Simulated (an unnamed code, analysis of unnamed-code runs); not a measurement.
# BPO4 (I-4), nudged elastic band: V_O hop (2.4 Å) (q = 0)

How high is the barrier when O changes place in BPO4 (I-4)? The case: V_O hop (2.4 Å), charge 0, in a cell of 48 host atoms with 1 O taken out.

Main program and level: unnamed code; plane-wave PAW DFT, PBEsol; nudged elastic band between two relaxed defect structures.

Most raw output is cut from this account.

## 1. The structure

The cell holds 47 atoms: 8 B, 8 P and 31 O. Its edges and angles: a = 9.098 Å, b = 9.098 Å, c = 9.098 Å, α = 122.5°, β = 122.5°, γ = 85.8°. It derives from BPO4 (space group I-4). Nearest the centre at fractional (0.530, 0.401, 0.181): B24 at 0.86 Å, O29 at 1.19 Å, O39 at 2.09 Å, O26 at 2.09 Å, P37 at 2.16 Å, O21 at 2.65 Å, P43 at 2.70 Å, O38 at 2.78 Å.

The cell's shortest repeat is 8.8 Å.

## 2. Relaxation of the start point, charge 0

A barrier is counted from a minimum, so both ends are relaxed first. Small random displacements break the symmetry of the ideal sites, so that the defect can distort if it gains by it.

Contents of q0.start/input.yaml:

```yaml
crystal:
  lattice:
    - [-4.37728491, 4.37728491, 6.66684129]
    - [4.37728491, -4.37728491, 6.66684129]
    - [4.37728491, 4.37728491, -6.66684129]
  atoms:
    - { symbol: B, position: [0.125, 0.375, 0.25] }
    - { symbol: P, position: [0.0, 0.0, 0.0] }
    - { symbol: O, position: [0.13244721, 0.19313196, 0.19859702] }
    - { symbol: O, position: [0.30686804, 0.00546505, 0.43931524] }
    - { symbol: O, position: [0.06614981, 0.36755279, 0.06068476] }
    - { symbol: B, position: [0.125, 0.375, 0.75] }
    - { symbol: P, position: [0.0, 0.0, 0.5] }
    - { symbol: O, position: [0.13244721, 0.19313196, 0.69859702] }
[... 35 atom lines left out ...]
    - { symbol: O, position: [0.63244721, 0.69313196, 0.69859702] }
    - { symbol: O, position: [0.80686804, 0.50546505, 0.93931524] }
    - { symbol: O, position: [0.99453495, 0.93385019, 0.80140298] }
    - { symbol: O, position: [0.56614981, 0.86755279, 0.56068476] }
basis:
  ecutwfc: 420
  xc_grid: 2
hamiltonian:
  xc: pbesol
kpoints:
  mp_grid: { grid: [1, 1, 1] }
scf:
  occupations: { method: fixed }
  max_iter: 80
output:
  forces: true
relax:
  f_tol: 0.02
  max_steps: 70
  random_displacement: { amplitude: 0.03, seed: 5082 }
```

Run with:

```bash
> dft run input.yaml --threads 4 --pin off --max-ram 7536MiB --backend cpu --events-out ev --progress --plain --runs-dir out
```

It took 13 s on 4 threads of Arm Neoverse V2, shared host; peak memory 0.59 GiB; 49 s of CPU time.

Relaxation path:

| step | energy less that of the first step (eV) | largest force component (eV/Å) |
| --- | --- | --- |
| 1 | 0.0000 | 4.4443 |
| 2 | -1.0131 | 2.3614 |
| 3 | -1.5396 | 0.9166 |
| 4 | -1.6291 | 0.4441 |
| 5 | -1.7184 | 0.1824 |
| 6 | -1.7320 | 0.0958 |
| 7 | -1.7341 | 0.0891 |
| 8 | -1.7364 | 0.0191 |
| 9 | -1.7364 | 0.0191 |

The atoms that moved most (Å, from the sites as typed, ahead of the random displacement, the mean shift of all atoms taken out):

| atom | dx | dy | dz | length |
| --- | --- | --- | --- | --- |
| O29 | 0.400 | -0.138 | -0.417 | 0.594 |
| O15 | -0.352 | -0.086 | 0.365 | 0.515 |
| P43 | -0.253 | 0.110 | 0.191 | 0.336 |
| O10 | 0.004 | 0.135 | -0.214 | 0.253 |
| O28 | 0.011 | 0.119 | 0.209 | 0.241 |
| B24 | 0.158 | 0.113 | -0.126 | 0.231 |
| B1 | -0.119 | 0.008 | 0.169 | 0.207 |
| P37 | 0.116 | -0.024 | -0.148 | 0.190 |

Neighbours of O29 at the end:

| atom | distance (Å) |
| --- | --- |
| B24 | 1.453 |
| P37 | 1.546 |
| O26 | 2.368 |
| O39 | 2.391 |
| O21 | 2.479 |
| O38 | 2.491 |
| O10 | 2.570 |
| O8 | 3.012 |

Numbers from this step:

- free energy: -24558.3336 eV
- largest move from the ideal geometry of this structure, a common shift of the far atoms taken out: 0.6318 Å

The relaxation gained 1.736 eV and ended with a largest force component of 0.019 eV/Å.

## 3. Relaxation of the end point, charge 0

The end point is relaxed in the same cell and settings, so that the two energies compare.

Contents of q0.end/input.yaml:

```yaml
crystal:
  lattice:
    - [-4.37728491, 4.37728491, 6.66684129]
    - [4.37728491, -4.37728491, 6.66684129]
    - [4.37728491, 4.37728491, -6.66684129]
  atoms:
    - { symbol: B, position: [0.125, 0.375, 0.25] }
    - { symbol: P, position: [0.0, 0.0, 0.0] }
[... 5 atom lines left out ...]
    - { symbol: O, position: [0.13244721, 0.19313196, 0.69859702] }
    - { symbol: O, position: [0.30686804, 0.00546505, 0.93931524] }
[... 9 atom lines left out ...]
    - { symbol: P, position: [0.0, 0.5, 0.5] }
[... 1 atom line left out ...]
    - { symbol: O, position: [0.30686804, 0.50546505, 0.93931524] }
[... 2 atom lines left out ...]
    - { symbol: B, position: [0.625, 0.375, 0.25] }
    - { symbol: P, position: [0.5, 0.0, 0.0] }
    - { symbol: O, position: [0.63244721, 0.19313196, 0.19859702] }
[... 2 atom lines left out ...]
    - { symbol: O, position: [0.494012, 0.434274, 0.301602] }
[... 7 atom lines left out ...]
    - { symbol: P, position: [0.5, 0.5, 0.0] }
    - { symbol: O, position: [0.63244721, 0.69313196, 0.19859702] }
    - { symbol: O, position: [0.80686804, 0.50546505, 0.43931524] }
[... 3 atom lines left out ...]
    - { symbol: P, position: [0.5, 0.5, 0.5] }
[... 3 atom lines left out ...]
    - { symbol: O, position: [0.56614981, 0.86755279, 0.56068476] }
basis:
  ecutwfc: 420
  xc_grid: 2
hamiltonian:
  xc: pbesol
kpoints:
  mp_grid: { grid: [1, 1, 1] }
scf:
  occupations: { method: fixed }
  max_iter: 80
output:
  forces: true
relax:
  f_tol: 0.02
  max_steps: 70
  random_displacement: { amplitude: 0.03, seed: 5082 }
```

It took 14 s on 4 threads; peak memory 0.59 GiB.

The steps of the relaxation:

| step | energy less that of the first step (eV) | largest force component (eV/Å) |
| --- | --- | --- |
| 1 | 0.0000 | 3.3107 |
| 2 | -0.8448 | 1.7994 |
| 3 | -1.3595 | 0.8478 |
| 4 | -1.4284 | 0.3628 |
| 5 | -1.5120 | 0.1647 |
| 6 | -1.5298 | 0.1845 |
| 7 | -1.5340 | 0.0585 |
| 8 | -1.5349 | 0.0523 |
| 9 | -1.5352 | 0.0132 |

The atoms that moved most (Å, from the sites as typed, ahead of the random displacement, the mean shift of all atoms taken out):

| atom | dx | dy | dz | length |
| --- | --- | --- | --- | --- |
| O26 | -0.138 | -0.407 | 0.420 | 0.601 |
| O10 | -0.084 | 0.346 | -0.360 | 0.506 |
| P37 | 0.110 | 0.250 | -0.187 | 0.331 |
| O41 | 0.140 | -0.006 | 0.214 | 0.256 |
| B24 | 0.113 | -0.160 | 0.126 | 0.233 |
| O35 | 0.114 | -0.004 | -0.203 | 0.233 |
| B30 | 0.008 | 0.120 | -0.168 | 0.206 |
| P25 | -0.022 | -0.119 | 0.148 | 0.191 |

Neighbours of O29 at the end:

| atom | distance (Å) |
| --- | --- |
| B24 | 1.447 |
| P43 | 1.552 |
| O26 | 2.392 |
| O39 | 2.397 |
| O15 | 2.485 |
| O35 | 2.541 |
| O44 | 2.543 |
| P37 | 2.930 |

This step gave:

```yaml
free_energy: -24558.3337 eV
largest_move_from_the_ideal_geometry_of_this_structure_a_common_shift_of_the_far_atoms_taken_out: 0.6043 Å
```

The relaxation gained 1.535 eV and ended with a largest force component of 0.013 eV/Å. The end lies within 1 meV of the start.

## 4. Nudged elastic band, charge 0

5 movable images are laid between the ends on a pair-potential path, which keeps atoms from colliding in the first guess. Each image feels the true force across the path and a spring force along it. The highest image is set to climb to the top of the path.

This step: plane-wave PAW DFT, PBEsol; nudged elastic band between two relaxed defect structures.

Contents of q0.neb/input.yaml:

```yaml
crystal:
  lattice:
    - [-4.37728491, 4.37728491, 6.66684129]
    - [4.37728491, -4.37728491, 6.66684129]
    - [4.37728491, 4.37728491, -6.66684129]
  atoms:
    - { symbol: B, position: [0.13847934, 0.3740349, 0.23747433] }
    - { symbol: P, position: [0.00409518, 0.00075147, -0.00011884] }
    - { symbol: O, position: [0.13721515, 0.19421917, 0.19413539] }
    - { symbol: O, position: [0.30572071, 0.00072832, 0.44188854] }
    - { symbol: O, position: [0.05247907, 0.35675458, 0.03621597] }
    - { symbol: B, position: [0.11404473, 0.37835938, 0.74188187] }
    - { symbol: P, position: [0.00057778, 0.00229143, 0.50097633] }
    - { symbol: O, position: [0.12744285, 0.19867739, 0.69629486] }
    - { symbol: O, position: [0.31072584, 0.00881046, 0.94341694] }
    - { symbol: O, position: [0.49381731, 0.41816933, 0.81740289] }
    - { symbol: O, position: [0.0617781, 0.36656374, 0.55203724] }
    - { symbol: B, position: [0.12347461, 0.87338229, 0.24878077] }
    - { symbol: P, position: [-0.01051182, 0.49693238, -0.01199319] }
    - { symbol: O, position: [0.12482017, 0.68817115, 0.18921325] }
    - { symbol: O, position: [0.32438676, 0.49254075, 0.38939427] }
    - { symbol: O, position: [0.49476659, 0.93728699, 0.30678827] }
    - { symbol: O, position: [0.07145262, 0.87117571, 0.06465041] }
    - { symbol: B, position: [0.12953229, 0.87758922, 0.75203267] }
    - { symbol: P, position: [0.00777933, 0.50341853, 0.49664879] }
    - { symbol: O, position: [0.13732144, 0.69596466, 0.7006915] }
    - { symbol: O, position: [0.2916612, 0.51642899, 0.93382493] }
    - { symbol: O, position: [0.50502187, 0.93334238, 0.81234379] }
    - { symbol: O, position: [0.07415177, 0.87363219, 0.56586816] }
    - { symbol: B, position: [0.6283571, 0.383505, 0.28098904] }
    - { symbol: P, position: [0.50466594, 0.00211298, 0.00774159] }
    - { symbol: O, position: [0.63221413, 0.19793475, 0.21286128] }
    - { symbol: O, position: [0.80753046, 0.00245046, 0.44275257] }
    - { symbol: O, position: [1.02375589, 0.45068792, 0.3163498] }
    - { symbol: O, position: [0.51902969, 0.38187425, 0.09077325] }
    - { symbol: B, position: [0.61958092, 0.37173679, 0.75495322] }
    - { symbol: P, position: [0.49944043, -0.0018171, 0.50357813] }
    - { symbol: O, position: [0.6323207, 0.19020529, 0.70414251] }
    - { symbol: O, position: [0.81101744, 0.00470353, 0.93936052] }
    - { symbol: O, position: [0.97813617, 0.43413733, 0.78596283] }
    - { symbol: O, position: [0.55440794, 0.36398775, 0.56385557] }
    - { symbol: B, position: [0.62429239, 0.87549535, 0.25526202] }
    - { symbol: P, position: [0.4860903, 0.50207322, 0.0106588] }
    - { symbol: O, position: [0.62586945, 0.69234292, 0.20325182] }
    - { symbol: O, position: [0.81117386, 0.50753001, 0.42849049] }
    - { symbol: O, position: [0.99266657, 0.93418426, 0.30024921] }
    - { symbol: O, position: [0.56802861, 0.86866859, 0.0673133] }
    - { symbol: B, position: [0.63079267, 0.86839833, 0.75020603] }
    - { symbol: P, position: [0.52677672, 0.48531018, 0.48376686] }
    - { symbol: O, position: [0.64247049, 0.68692314, 0.69335942] }
    - { symbol: O, position: [0.79993599, 0.5056825, 0.93886331] }
    - { symbol: O, position: [0.99667299, 0.93200274, 0.79949187] }
    - { symbol: O, position: [0.56501597, 0.86324297, 0.55988386] }
basis:
  ecutwfc: 420
  xc_grid: 2
hamiltonian:
  xc: pbesol
kpoints:
  mp_grid: { grid: [1, 1, 1] }
scf:
  occupations: { method: fixed }
  max_iter: 80
output:
  forces: true
neb:
  images: 5
  f_tol: 0.05
  climbing: true
  initial_path: idpp
  max_iterations: 45
  order_check: false
  final_atoms:
    - { symbol: B, position: [0.12096819, 0.37300208, 0.25047186] }
    - { symbol: P, position: [-0.00416383, -0.00276876, -0.00342788] }
[... 6 atom lines left out ...]
    - { symbol: O, position: [0.30553372, 0.00964028, 0.93158514] }
    - { symbol: O, position: [0.5054067, 0.39618922, 0.82959502] }
[... 4 atom lines left out ...]
    - { symbol: O, position: [0.30268886, 0.50291872, 0.44018697] }
[... 5 atom lines left out ...]
    - { symbol: O, position: [0.31117408, 0.50528605, 0.9534459] }
[... 2 atom lines left out ...]
    - { symbol: B, position: [0.6145919, 0.39629393, 0.24296286] }
    - { symbol: P, position: [0.495866, 0.00741575, -0.01785697] }
    - { symbol: O, position: [0.61578846, 0.20771911, 0.13456775] }
[... 2 atom lines left out ...]
    - { symbol: O, position: [0.49072969, 0.42007852, 0.30200101] }
[... 7 atom lines left out ...]
    - { symbol: P, position: [0.51282135, 0.49734877, 0.03933065] }
    - { symbol: O, position: [0.63418633, 0.69880159, 0.18845769] }
    - { symbol: O, position: [0.80014175, 0.51368412, 0.4320062] }
[... 3 atom lines left out ...]
    - { symbol: P, position: [0.49522361, 0.49179029, 0.50284133] }
[... 3 atom lines left out ...]
    - { symbol: O, position: [0.56412771, 0.85052833, 0.54245927] }
```

Run time: 2.5 min. Hardware: 4 threads; peak memory 1.7 GiB.

Images along the path:

| image | path (Å) | energy (eV) | O29: x, y, z (Å) |
| --- | --- | --- | --- |
| 0 | 0.000 | 0.0000 | -0.203, 0.998, 5.401 |
| 1 | 0.534 | 0.0778 | 0.085, 0.970, 5.259 |
| 2 | 1.069 | 1.0261 | 0.455, 1.027, 5.067 |
| 3 | 1.603 | 2.8238 | 0.715, 1.227, 4.733 |
| 4 | 2.157 | 0.8702 | 0.960, 1.482, 4.366 |
| 5 | 2.712 | 0.0900 | 1.013, 1.613, 4.147 |
| 6 | 3.266 | 0.0000 | 1.013, 1.631, 4.059 |

This step gave:

```
free energy      : -24555.5099 eV
barrier forward  : 2.824 eV
barrier backward : 2.824 eV
end less start   : -2.29e-5 eV
hop length       : 1.919 Å
```

Track of the atom that was set to move:

| image | x (Å) | y (Å) | z (Å) | nearest neighbour | distance (Å) |
| --- | --- | --- | --- | --- | --- |
| 0 | -0.203 | 0.998 | 5.401 | B | 1.453 |
| 1 | 0.085 | 0.97 | 5.259 | B | 1.438 |
| 2 | 0.455 | 1.027 | 5.067 | B | 1.415 |
| 3 | 0.715 | 1.227 | 4.733 | B | 1.362 |
| 4 | 0.96 | 1.482 | 4.366 | B | 1.401 |
| 5 | 1.013 | 1.613 | 4.147 | B | 1.432 |
| 6 | 1.013 | 1.631 | 4.059 | B | 1.447 |

The band met its tolerance of 0.05 eV/Å after 12 iterations, with image 3 on top (the start counts as 0). O29, which moves farthest between the ends, has 1 B at 1.45 Å and 1 P at 1.55 Å nearest at the start and 1 B at 1.36 Å at the top.

## 5. Single point at the start point, HSE06

A whole band with exact exchange would cost too much, so three single points on the path found stand in. The start is shown; top and end are run alike.

This step: plane-wave PAW DFT, HSE06; single point of a defect supercell on a structure of the PBEsol path.

Contents of q0.start.hse06/input.yaml:

```yaml
crystal:
  lattice:
    - [-4.37728491, 4.37728491, 6.66684129]
    - [4.37728491, -4.37728491, 6.66684129]
    - [4.37728491, 4.37728491, -6.66684129]
  atoms:
    - { symbol: B, position: [0.13847934, 0.3740349, 0.23747433] }
    - { symbol: P, position: [0.00409518, 0.00075147, -0.00011884] }
[... 6 atom lines left out ...]
    - { symbol: O, position: [0.31072584, 0.00881046, 0.94341694] }
    - { symbol: O, position: [0.49381731, 0.41816933, 0.81740289] }
[... 4 atom lines left out ...]
    - { symbol: O, position: [0.32438676, 0.49254075, 0.38939427] }
[... 5 atom lines left out ...]
    - { symbol: O, position: [0.2916612, 0.51642899, 0.93382493] }
[... 2 atom lines left out ...]
    - { symbol: B, position: [0.6283571, 0.383505, 0.28098904] }
    - { symbol: P, position: [0.50466594, 0.00211298, 0.00774159] }
    - { symbol: O, position: [0.63221413, 0.19793475, 0.21286128] }
[... 2 atom lines left out ...]
    - { symbol: O, position: [0.51902969, 0.38187425, 0.09077325] }
[... 7 atom lines left out ...]
    - { symbol: P, position: [0.4860903, 0.50207322, 0.0106588] }
    - { symbol: O, position: [0.62586945, 0.69234292, 0.20325182] }
    - { symbol: O, position: [0.81117386, 0.50753001, 0.42849049] }
[... 3 atom lines left out ...]
    - { symbol: P, position: [0.52677672, 0.48531018, 0.48376686] }
[... 3 atom lines left out ...]
    - { symbol: O, position: [0.56501597, 0.86324297, 0.55988386] }
basis:
  ecutwfc: 420
  xc_grid: 2
hamiltonian:
  xc: hse06
kpoints:
  mp_grid: { grid: [1, 1, 1] }
scf:
  occupations: { method: fixed }
  max_iter: 80
output:
  forces: true
  eigenvalues: true
checkpoint:
  write: "../q0.start.hse06.run"
  compress: false
  write_wavefunctions: false
  write_every: 100000
```

Wall time 25 s (4 threads); peak memory 1 GiB; 87 s of CPU time.

Numbers from this step:

| Item | Value |
| --- | --- |
| free energy | -24913.5028 eV |

## 6. Barrier from single points, HSE06

Analysis of the runs above: barrier from HSE06 single points on the PBEsol path.

It gives:

```
barrier forward  : 3.443 eV
barrier backward : 3.442 eV
end less start   : 9.12e-4 eV
```

This gives 3.443 eV against the band's 2.824 eV.

## 7. Results

```json
{
  "barrier forward": "2.82 eV",
  "barrier backward": "2.82 eV",
  "end less start": "0.00 eV",
  "hop length": "1.92 Å",
  "band iterations, as the log counts them": "12",
  "barrier from single points, HSE06": "3.44 eV"
}
```

**Reading.** The top of the band lies 2.82 eV above the start and 2.82 eV above the end. With an assumed prefactor of 1e13 per second it gives one hop a second along this one path at about 1090 K; whether such hops link up through the crystal wasn't checked. At the top O29 stands 1.36 Å from its nearest B, 0.09 Å closer than at the start. Across functionals on this path (PBEsol 2.824 and HSE06 3.443 eV) the forward values spread by 0.619 eV. The order of the top as a saddle was not checked for all atoms, so a bent path could be lower. Keep in mind: sampling at the zone centre alone can move energies of charged and open-shell states by tenths of an eV or more in cells of this size; periodic copies of the defect are only 8.8 Å apart.

[Logs are printed without paths, hosts, clocks, repeated set-up lines and the standing remarks that a program may print on its own settings, such as how far it seeks lower states.]

[Hosts, paths, dates, database ids (printed as entryN), source tags and the programs' standing remarks are cut or masked in the printed files.]
